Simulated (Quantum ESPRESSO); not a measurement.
Records of electronic-structure calculations.

### CaTiO3 (perovskite at 1598 K, I4/mcm): the O K absorption edge

It takes space group I4/mcm (No. 140, tetragonal). Conventional cell: a = 5.498 Å, b = 5.498 Å, c = 7.783 Å, α = 90.00°, β = 90.00°, γ = 90.00°. Nearest to Ti lie 6 O at 1.95 Å. Ca has 12 O at 2.63 to 2.87 Å nearest. Nearest to O lie 2 Ti at 1.95 Å and 4 Ca at 2.63 to 2.87 Å. Nearest to O lie 2 Ti at 1.95 Å and 4 Ca at 2.75 Å. Farther neighbours and most contacts between anions are not listed.

* method: X-ray absorption near-edge structure, plane-wave PAW PBEsol, one-electron final states by a Lanczos continued fraction (and 2 further levels or steps)
* program: Quantum ESPRESSO 7.5
* settings of one run: absorber element O, edge K, core hole FCH, operator dipole, 6×6×6 k-mesh, broadening Lorentzian half width 0.4 eV, core width tabulated 0.1559 eV, cutoff 52 Ry, hole distance 5.498 Å
* notes: With each curve scaled to its own mean, the area from −2 to 6 eV with the hole is 7.2 against 7.2, and the centre of weight from −1 to 20 eV moves by +0.1 eV (first and strongest maxima below 20 eV: 1.9 eV (1.47), 5.1 eV (2.16) and 14.8 eV (2.16) without the hole, 1.3 eV (1.26), 4.8 eV (2.28) and 14.0 eV (1.91) with it); the shape changes all the same, by 27 % r.m.s. The holes are only 5.5 Å apart, so the shape is probably not converged with cell size; no larger cell was run here. The structure is a published determination, not relaxed.
* absorber and edge: O K, atom 5 of the ground-state input (counted from 1)
* surroundings: 2 Ti at 1.95 Å (bent, 170°, site symmetry m2m)
* highest intensity below 16 eV: 4.8 eV above the zero, height 2.28
* photon energy of the zero, with the added terms: 526.6 eV (raw 535.5 eV; PBEsol puts this hole about 2 eV below PBE, itself good to a few eV)

The O K edge of atom 5, with 2 Ti at 1.95 Å (bent, 170°, site symmetry m2m), has its highest intensity of the first 16 eV at 4.8 eV above the zero, near 531 eV in photon energy (PBEsol puts this hole about 2 eV below PBE, itself good to a few eV), 2.3 times the mean level of the first 20 eV (Lorentzian half width 0.4 eV). The O K spectra of the 2 sites differ in shape by up to 7 % r.m.s. after the best shift, and their zeros spread over 0.01 eV.

Measured cost of this study's runs, whether or not they are used above (PBEsol, CaTiO3, 10 atoms), on shared hosts:

| program | run | k-mesh | cutoff | core hole | hardware | runs | wall time |
| --- | --- | --- | --- | --- | --- | --- | --- |
| Quantum ESPRESSO's pw.x | SCF | 7×7×7 | 52 Ry | – | 4 MPI ranks of AMD EPYC 9R45 (Zen 5) | 1 | 2.8 min |
| Quantum ESPRESSO's xspectra.x | absorption spectrum | 6×6×6 | 52 Ry | – | 4 MPI ranks of AMD EPYC 9R45 (Zen 5) | 2 | 1.7 min each |
| Quantum ESPRESSO's xspectra.x | a stored spectrum broadened anew | 6×6×6 | 52 Ry | – | 1 thread of AMD EPYC 9R45 (Zen 5) | 2 | 4.5 to 4.6 s each |
| Quantum ESPRESSO's pw.x | SCF | 5×5×5 | 52 Ry | – | 4 MPI ranks of AMD EPYC 9R45 (Zen 5) | 1 | 46 s |
| Quantum ESPRESSO's ld1.x | pseudopotential | – | – | FCH | 1 thread of AMD EPYC 9R45 (Zen 5) | 1 | 0.71 s |
| Quantum ESPRESSO's pw.x | SCF | 5×5×5 | 52 Ry | FCH | 4 MPI ranks of AMD EPYC 9R45 (Zen 5) | 2 | 44 to 48 s each |
| Quantum ESPRESSO's xspectra.x | absorption spectrum | 6×6×6 | 52 Ry | FCH | 4 MPI ranks of AMD EPYC 9R45 (Zen 5) | 2 | 91 to 94 s each |
| Quantum ESPRESSO's xspectra.x | a stored spectrum broadened anew | 6×6×6 | 52 Ry | FCH | 1 thread of AMD EPYC 9R45 (Zen 5) | 2 | 4.4 s each |
| Quantum ESPRESSO's xspectra.x | absorption spectrum (altered settings) | 1×1×1 | 52 Ry | FCH | 4 MPI ranks of AMD EPYC 9R45 (Zen 5) | 1 | 6 s |
| Quantum ESPRESSO's xspectra.x | absorption spectrum (altered settings) | 3×3×3 | 52 Ry | FCH | 4 MPI ranks of AMD EPYC 9R45 (Zen 5) | 1 | 19 s |

Each time is that of one step. Some steps read the files of earlier runs, which need not all be listed here.

[Hosts, paths, dates, database ids (printed as entryN), source tags and the programs' standing remarks are cut or masked in the printed files.]

[Lists of maxima count a maximum above −3 eV only where it reaches 4 % of the highest in the window and stands out from its surroundings by 2 % of it (1.5 % where it reaches 55 %); shoulders and weaker maxima are passed over, and of the rest the first, up to two pre-edge ones and the few strongest are named.]
